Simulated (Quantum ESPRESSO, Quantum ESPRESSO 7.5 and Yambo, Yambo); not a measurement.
# A GW chain in Yambo: NaCuO2 (C2/m)

How does a plane-wave GW calculation on NaCuO2 (C2/m) run from the first input to the gap?

Method: PBEsol and many-body steps on it, plane waves, in Quantum ESPRESSO 7.5 and Yambo 5.3.0.

Report form: the programs' logs are mostly left out.

In doubt: a PseudoDojo file used here is known to give poor structures and forces, which bears on pressures, cells, forces and phonons.

### Step 1. Set-up

It takes space group C2/m (No. 12, monoclinic). Conventional cell: a = 6.354 Å, b = 2.748 Å, c = 6.104 Å, α = 90.00°, β = 120.76°, γ = 90.00°. Na has 6 O at 2.36 to 2.39 Å nearest. Nearest to Cu lie 4 O at 1.83 Å. O has 2 Cu at 1.83 Å and 3 Na at 2.36 to 2.39 Å nearest. Farther neighbours and most contacts between anions are not listed.

Geometry: measured (diffraction); atoms relaxed with PBEsol. The runs that relaxed it are not among those shown.

### Step 2. Ground state

This step: Quantum ESPRESSO 7.5; DFT, PBEsol, plane waves, norm-conserving pseudopotentials.

The ground-state density comes first.

pw.in reads:

```
&control
  calculation = 'scf'
  prefix = 'x'
  outdir = 'o'
  pseudo_dir = 'pseudo'
/
&system
  ibrav = 0
  nat = 4
  ntyp = 3
  ecutwfc = 84.0
  nbnd = 26
  force_symmorphic = .true.
/
&electrons
  conv_thr = 1e-10
  electron_maxstep = 80
  mixing_beta = 0.5
/
ATOMIC_SPECIES
  Na 22.99 Na.upf
  Cu 63.546 Cu.upf
  O 15.999 O.upf
CELL_PARAMETERS angstrom
  3.1770268408 -1.3740000000 0.0000000000
  3.1770268408 1.3740000000 0.0000000000
  -3.1215883552 -0.0000000000 5.2458234995
ATOMIC_POSITIONS crystal
  Na 0.5000000000 0.5000000000 0.5000000000
  Cu 0.0000000000 0.0000000000 0.0000000000
  O 0.6580734477 0.6580734477 0.2235861905
  O 0.3419265523 0.3419265523 0.7764138095
K_POINTS automatic
  8 8 4 0 0 0
```

Launch:

```sh
$ OMP_NUM_THREADS=1 mpirun -n 4 pw.x -nk 4 -in pw.in > pw.out
```

It took 49 s on 4 MPI ranks of Arm Neoverse V1, shared host; peak memory 0.4 GiB; 3.3 min of CPU time.

This step gave:

* total energy: -7293.7673 eV
* gap: 0.3961 eV
* k of the valence top: 0, 0, -0.5
* k of the conduction bottom: 0.125, -0.125, -0.5
* least direct gap: 0.8269 eV

The gap is indirect, with the least direct gap 0.43 eV higher.

### Step 3. Bands along the symmetry lines

Levels along a band path, at the cheap level, show where the edges lie and whether the meshes to come will hold them.

pw.in reads:

```
&control
  calculation = 'bands'
  prefix = 'x'
  outdir = 'o'
  pseudo_dir = 'pseudo'
/
&system
  ibrav = 0
  nat = 4
  ntyp = 3
  ecutwfc = 84.0
  nbnd = 26
  force_symmorphic = .true.
/
&electrons
  conv_thr = 1e-9
  electron_maxstep = 80
  diago_full_acc = .true.
  diago_thr_init = 5e-6
/
ATOMIC_SPECIES
  Na 22.99 Na.upf
  Cu 63.546 Cu.upf
  O 15.999 O.upf
CELL_PARAMETERS angstrom
  3.1770268408 -1.3740000000 0.0000000000
  3.1770268408 1.3740000000 0.0000000000
  -3.1215883552 -0.0000000000 5.2458234995
ATOMIC_POSITIONS crystal
  Na 0.5000000000 0.5000000000 0.5000000000
  Cu 0.0000000000 0.0000000000 0.0000000000
  O 0.6580734477 0.6580734477 0.2235861905
  O 0.3419265523 0.3419265523 0.7764138095
K_POINTS crystal
  76
  0.00000000 0.00000000 0.00000000 1
  -0.03916465 0.03916465 0.00000000 1
  -0.07832931 0.07832931 0.00000000 1
  -0.11749396 0.11749396 0.00000000 1
  -0.15665862 0.15665862 0.00000000 1
  -0.19582327 0.19582327 0.00000000 1
  -0.23498792 0.23498792 0.00000000 1
  -0.27415258 0.27415258 0.00000000 1
  -0.31331723 0.31331723 0.00000000 1
  -0.68668277 -0.31331723 0.00000000 1
  -0.66334742 -0.33665258 0.00000000 1
  -0.64001208 -0.35998792 0.00000000 1
  -0.61667673 -0.38332327 0.00000000 1
  -0.59334138 -0.40665862 0.00000000 1
  -0.57000604 -0.42999396 0.00000000 1
  -0.54667069 -0.45332931 0.00000000 1
  -0.52333535 -0.47666465 0.00000000 1
  -0.50000000 -0.50000000 0.00000000 1
  -0.43750000 -0.43750000 0.00000000 1
  -0.37500000 -0.37500000 0.00000000 1
  -0.31250000 -0.31250000 0.00000000 1
  -0.25000000 -0.25000000 0.00000000 1
  -0.18750000 -0.18750000 0.00000000 1
  -0.12500000 -0.12500000 0.00000000 1
  -0.06250000 -0.06250000 0.00000000 1
  0.00000000 0.00000000 0.00000000 1
  -0.06250000 -0.06250000 0.06250000 1
  -0.12500000 -0.12500000 0.12500000 1
  -0.18750000 -0.18750000 0.18750000 1
  -0.25000000 -0.25000000 0.25000000 1
  -0.31250000 -0.31250000 0.31250000 1
  -0.37500000 -0.37500000 0.37500000 1
  -0.43750000 -0.43750000 0.43750000 1
  -0.50000000 -0.50000000 0.50000000 1
  -0.52754824 -0.47245176 0.50000000 1
  -0.55509649 -0.44490351 0.50000000 1
  -0.58264473 -0.41735527 0.50000000 1
  -0.61019298 -0.38980702 0.50000000 1
  -0.63774122 -0.36225878 0.50000000 1
  -0.66528946 -0.33471054 0.50000000 1
  -0.69283771 -0.30716229 0.50000000 1
  -0.72038595 -0.27961405 0.50000000 1
  -0.27961405 0.27961405 0.50000000 1
  -0.24466229 0.24466229 0.50000000 1
  -0.20971054 0.20971054 0.50000000 1
  -0.17475878 0.17475878 0.50000000 1
  -0.13980703 0.13980703 0.50000000 1
  -0.10485527 0.10485527 0.50000000 1
  -0.06990351 0.06990351 0.50000000 1
  -0.03495176 0.03495176 0.50000000 1
  0.00000000 0.00000000 0.50000000 1
  0.00000000 0.00000000 0.43750000 1
  0.00000000 0.00000000 0.37500000 1
  0.00000000 0.00000000 0.31250000 1
  0.00000000 0.00000000 0.25000000 1
  0.00000000 0.00000000 0.18750000 1
  0.00000000 0.00000000 0.12500000 1
  0.00000000 0.00000000 0.06250000 1
  0.00000000 0.00000000 0.00000000 1
  -0.50000000 0.00000000 0.50000000 1
  -0.43750000 0.00000000 0.43750000 1
  -0.37500000 0.00000000 0.37500000 1
  -0.31250000 0.00000000 0.31250000 1
  -0.25000000 0.00000000 0.25000000 1
  -0.18750000 0.00000000 0.18750000 1
  -0.12500000 0.00000000 0.12500000 1
  -0.06250000 0.00000000 0.06250000 1
  0.00000000 0.00000000 0.00000000 1
  -0.06250000 0.00000000 0.00000000 1
  -0.12500000 0.00000000 0.00000000 1
  -0.18750000 0.00000000 0.00000000 1
  -0.25000000 0.00000000 0.00000000 1
  -0.31250000 0.00000000 0.00000000 1
  -0.37500000 0.00000000 0.00000000 1
  -0.43750000 0.00000000 0.00000000 1
  -0.50000000 0.00000000 -0.00000000 1
```

It took 9.2 s on 4 MPI ranks; peak memory 0.25 GiB.

Numbers from this step:

| Item | Value |
| --- | --- |
| gap | 0.3669 eV |
| k of the valence top | 0, 0, 0.5 |
| k of the conduction bottom | -0.1398, 0.1398, 0.5 |
| least direct gap | 0.8086 eV |

The gap is 0.367 eV, −0.029 eV from the run before at this level.

Electronic bands along the path, in eV, zero at the top of the highest filled band:

```
     point  band 17  band 18  band 19  band 20  band 21  band 22  band 23  band 24
         Γ    -1.85    -1.68    -1.22    -0.07     1.76     3.86     7.84     9.63
   halfway    -2.08    -1.74    -0.75    -0.30     1.09     6.44     9.14     9.49
         C    -1.92    -1.55    -0.99    -0.66     0.83     7.35     9.67    10.37
jump to C2    -1.92    -1.55    -0.99    -0.66     0.83     7.35     9.67    10.37
   halfway    -1.67    -1.49    -1.27    -0.49     0.87     6.95     9.13    10.37
        Y2    -2.00    -1.87    -1.18    -0.28     1.80     6.70     8.85     9.68
   halfway    -1.94    -1.78    -1.10    -0.25     1.79     5.59     7.83    10.68
         Γ    -1.85    -1.68    -1.22    -0.07     1.76     3.86     7.84     9.63
   halfway    -1.74    -1.47    -1.19    -0.30     1.75     5.27     8.50     9.30
        M2    -1.82    -1.40    -1.14    -0.39     1.74     6.78     8.11     8.81
   halfway    -1.54    -1.47    -1.37    -0.57     1.01     7.02     9.34     9.52
         D    -2.29    -1.71    -1.00    -0.39     1.17     7.41     9.35    10.66
jump to D2    -2.29    -1.71    -1.00    -0.39     1.17     7.41     9.35    10.66
   halfway    -2.08    -1.37    -0.54    -0.53     0.37     6.84     7.63    11.20
         A    -1.84    -1.76    -1.62     0.00     1.85     5.36     6.11    10.86
   halfway    -1.82    -1.72    -1.51    -0.03     1.81     4.45     7.06    10.35
         Γ    -1.85    -1.68    -1.22    -0.07     1.76     3.86     7.84     9.63
jump to L2    -2.44    -1.57    -1.33    -0.05     1.16     6.70     9.25    10.97
   halfway    -1.89    -1.60    -0.65    -0.56     0.98     5.91     8.99     9.64
         Γ    -1.85    -1.68    -1.22    -0.07     1.76     3.86     7.84     9.63
   halfway    -1.93    -1.53    -0.66    -0.57     0.92     6.01     8.55    10.30
        V2    -2.43    -1.55    -1.37    -0.04     1.10     6.98     9.43     9.89
```

### Step 4. Empty states on the mesh, 4×4×2 mesh, 211 bands

The sums over transitions need many empty states on a uniform mesh; this step solves for them.

pw.in reads:

```
&control
  calculation = 'nscf'
  prefix = 'x'
  outdir = 'o'
  pseudo_dir = 'pseudo'
/
&system
  ibrav = 0
  nat = 4
  ntyp = 3
  ecutwfc = 84.0
  nbnd = 211
  force_symmorphic = .true.
/
&electrons
  conv_thr = 1e-9
  electron_maxstep = 80
  diago_full_acc = .true.
  diago_thr_init = 5e-6
/
ATOMIC_SPECIES
  Na 22.99 Na.upf
  Cu 63.546 Cu.upf
  O 15.999 O.upf
CELL_PARAMETERS angstrom
  3.1770268408 -1.3740000000 0.0000000000
  3.1770268408 1.3740000000 0.0000000000
  -3.1215883552 -0.0000000000 5.2458234995
ATOMIC_POSITIONS crystal
  Na 0.5000000000 0.5000000000 0.5000000000
  Cu 0.0000000000 0.0000000000 0.0000000000
  O 0.6580734477 0.6580734477 0.2235861905
  O 0.3419265523 0.3419265523 0.7764138095
K_POINTS automatic
  4 4 2 0 0 0
```

Elapsed: 35 s, on 4 MPI ranks; peak memory 0.51 GiB; 2.3 min of CPU time.

Numbers from this step:

```
gap                                                           : 0.5693 eV
k of the valence top                                          : 0, 0, -0.5
k of the conduction bottom                                    : 0, 0.25, -0.5
least direct gap                                              : 1.084 eV
k points computed                                             : 14
lowest point of the top converged band, above the valence top : 138.6502 eV
```

On this mesh the gap is 0.569 eV. The earlier step found 0.396 eV, so this mesh misses an edge.

### Step 5. Conversion and set-up

This step: Yambo 5.3.0; conversion and set-up on PBEsol, plane waves, norm-conserving pseudopotentials.

The states are converted to the many-body program's format and the q mesh is built.

Launch:

```sh
$ (cd o/x.save; p2y > p2y.log; mv SAVE ../..); yambo > setup.log
```

### Step 6. Screening and self-energy, 4×4×2 mesh, 211 bands, screening to 210.9 eV

Now the one-shot GW correction: screening in the RPA, then the self-energy of the levels asked for.

This step: G0W0 on PBEsol, plane waves, norm-conserving pseudopotentials.

gw1.in reads:

```
HF_and_locXC
gw0
dyson
ppa
em1d
rim_cut
RandQpts= 1000000
RandGvec= 1 RL
EXXRLvcs= 84 Ry
VXCRLvcs= 336 Ry
Chimod= "HARTREE"
% BndsRnXp
 1 | 211 |
%
NGsBlkXp= 15.5 Ry
% LongDrXp
 1 | 1 | 1 |
%
% GbndRnge
 1 | 211 |
%
DysSolver= "n"
ExtendOut
PPAPntXp= 27.21138 eV
% QPkrange
 1 | 14 | 15 | 22 |
%
```

Launch:

```sh
$ OMP_NUM_THREADS=1 mpirun -n 4 yambo -F gw1.in -J gw1 -C gw1 > gw1.log
```

This step gave:

| Property | Result |
| --- | --- |
| G0W0 gap on the mesh | 2.251 eV |
| starting gap on the mesh | 0.5693 eV |
| k of the valence top | 0, 0, -0.5 |
| k of the conduction bottom | 0, 0.25, -0.5 |
| least direct G0W0 gap on the computed points | 2.790 eV |
| Z at the valence top | 0.7412 |
| Z at the conduction bottom | 0.7462 |

The gap on the mesh goes from 0.57 eV to 2.25 eV, a correction of +1.68 eV. The start differs from the 0.40 eV found before because the two sample other k points.

Limits: finite bands, cutoff and mesh; d shell near the gap, gap tends to lie low; coarse k mesh. v1 is the top filled band, c1 the lowest empty one. Levels before and after the correction, in eV, zero at the valence-band top of each column:

```
           conduction bottom  valence top
Kohn-Sham               0.57         0.00
     G0W0               2.25         0.00
```

```
                      level  energy (eV)
Kohn-Sham     (0 0 -0.5) v4       -1.838
Kohn-Sham     (0 0 -0.5) v3       -1.758
Kohn-Sham     (0 0 -0.5) v2       -1.619
Kohn-Sham     (0 0 -0.5) v1        0.000
Kohn-Sham     (0 0 -0.5) c1        1.852
Kohn-Sham     (0 0 -0.5) c2        5.365
Kohn-Sham  (0 0.25 -0.5) v4       -1.934
Kohn-Sham  (0 0.25 -0.5) v3       -1.381
Kohn-Sham  (0 0.25 -0.5) v2       -0.703
Kohn-Sham  (0 0.25 -0.5) v1       -0.515
Kohn-Sham  (0 0.25 -0.5) c1        0.569
Kohn-Sham  (0 0.25 -0.5) c2        6.388
     G0W0     (0 0 -0.5) v4       -1.852
     G0W0     (0 0 -0.5) v3       -1.653
     G0W0     (0 0 -0.5) v2       -1.637
     G0W0     (0 0 -0.5) v1        0.000
     G0W0     (0 0 -0.5) c1        3.646
     G0W0     (0 0 -0.5) c2        6.566
     G0W0  (0 0.25 -0.5) v4       -1.877
     G0W0  (0 0.25 -0.5) v3       -1.258
     G0W0  (0 0.25 -0.5) v2       -0.713
     G0W0  (0 0.25 -0.5) v1       -0.540
     G0W0  (0 0.25 -0.5) c1        2.251
     G0W0  (0 0.25 -0.5) c2        7.575
```

### Step 7. Where the time went

Times are wall times on the hardware named with each run, good to a factor of about two.

```
                          step    time  memory (GiB)
                  ground state    49 s           0.4
bands along the symmetry lines   9.2 s          0.25
      empty states on the mesh    35 s          0.51
```

### Step 8. Results

```json
{
  "PBEsol gap": "0.37 eV, indirect",
  "G0W0 gap on the mesh": "2.25 eV",
  "G0W0 gap over the zone (rigid shift)": "2.05 eV",
  "GW settings": "4×4×2 mesh, 211 bands, screening to 210.9 eV, Godby-Needs plasmon pole",
  "known limits": "not at the basis limit; d shell near the gap, gap tends to lie low; coarse k mesh"
}
```

What this shows: G0W0 moves the gap on the mesh from 0.57 eV to 2.25 eV (+1.68 eV), with Z of 0.74 and 0.75 at the edges. The mesh misses the band edges by 0.20 eV in all; a rigid shift gives 2.05 eV for the zone. The dearest step here is «screening and self-energy». Bands and cutoff are finite, so the gap is not at the basis limit. The miss can reach some tenths of an eV and take either sign; the mesh is an error of its own. A denser mesh or path gives a starting gap of 0.37 eV: the GW mesh misses a band edge, so its gaps are not the fundamental one. The 4×4×2 mesh is coarse for this cell, which bears on the long-range parts of exchange and screening. A d shell, filled or nearly so, lies near the gap. One-shot GW converges very slowly in bands there, not always from below, and on a semilocal start the gap tends to come out low; starts rich in exact exchange can overshoot instead.

[Paths, hosts, dates, memory and timing lines, banners, echoed tables and standing remarks are left out of the program output.]

[Logs are printed without paths, hosts, clocks, repeated set-up lines and the standing remarks that a program may print on its own settings, such as how far it seeks lower states.]

[Runs of the session that timed out or met a known fault of the program may be left out.]

[Hosts, paths, dates, database ids (printed as entryN), source tags and the programs' standing remarks are cut or masked in the printed files.]
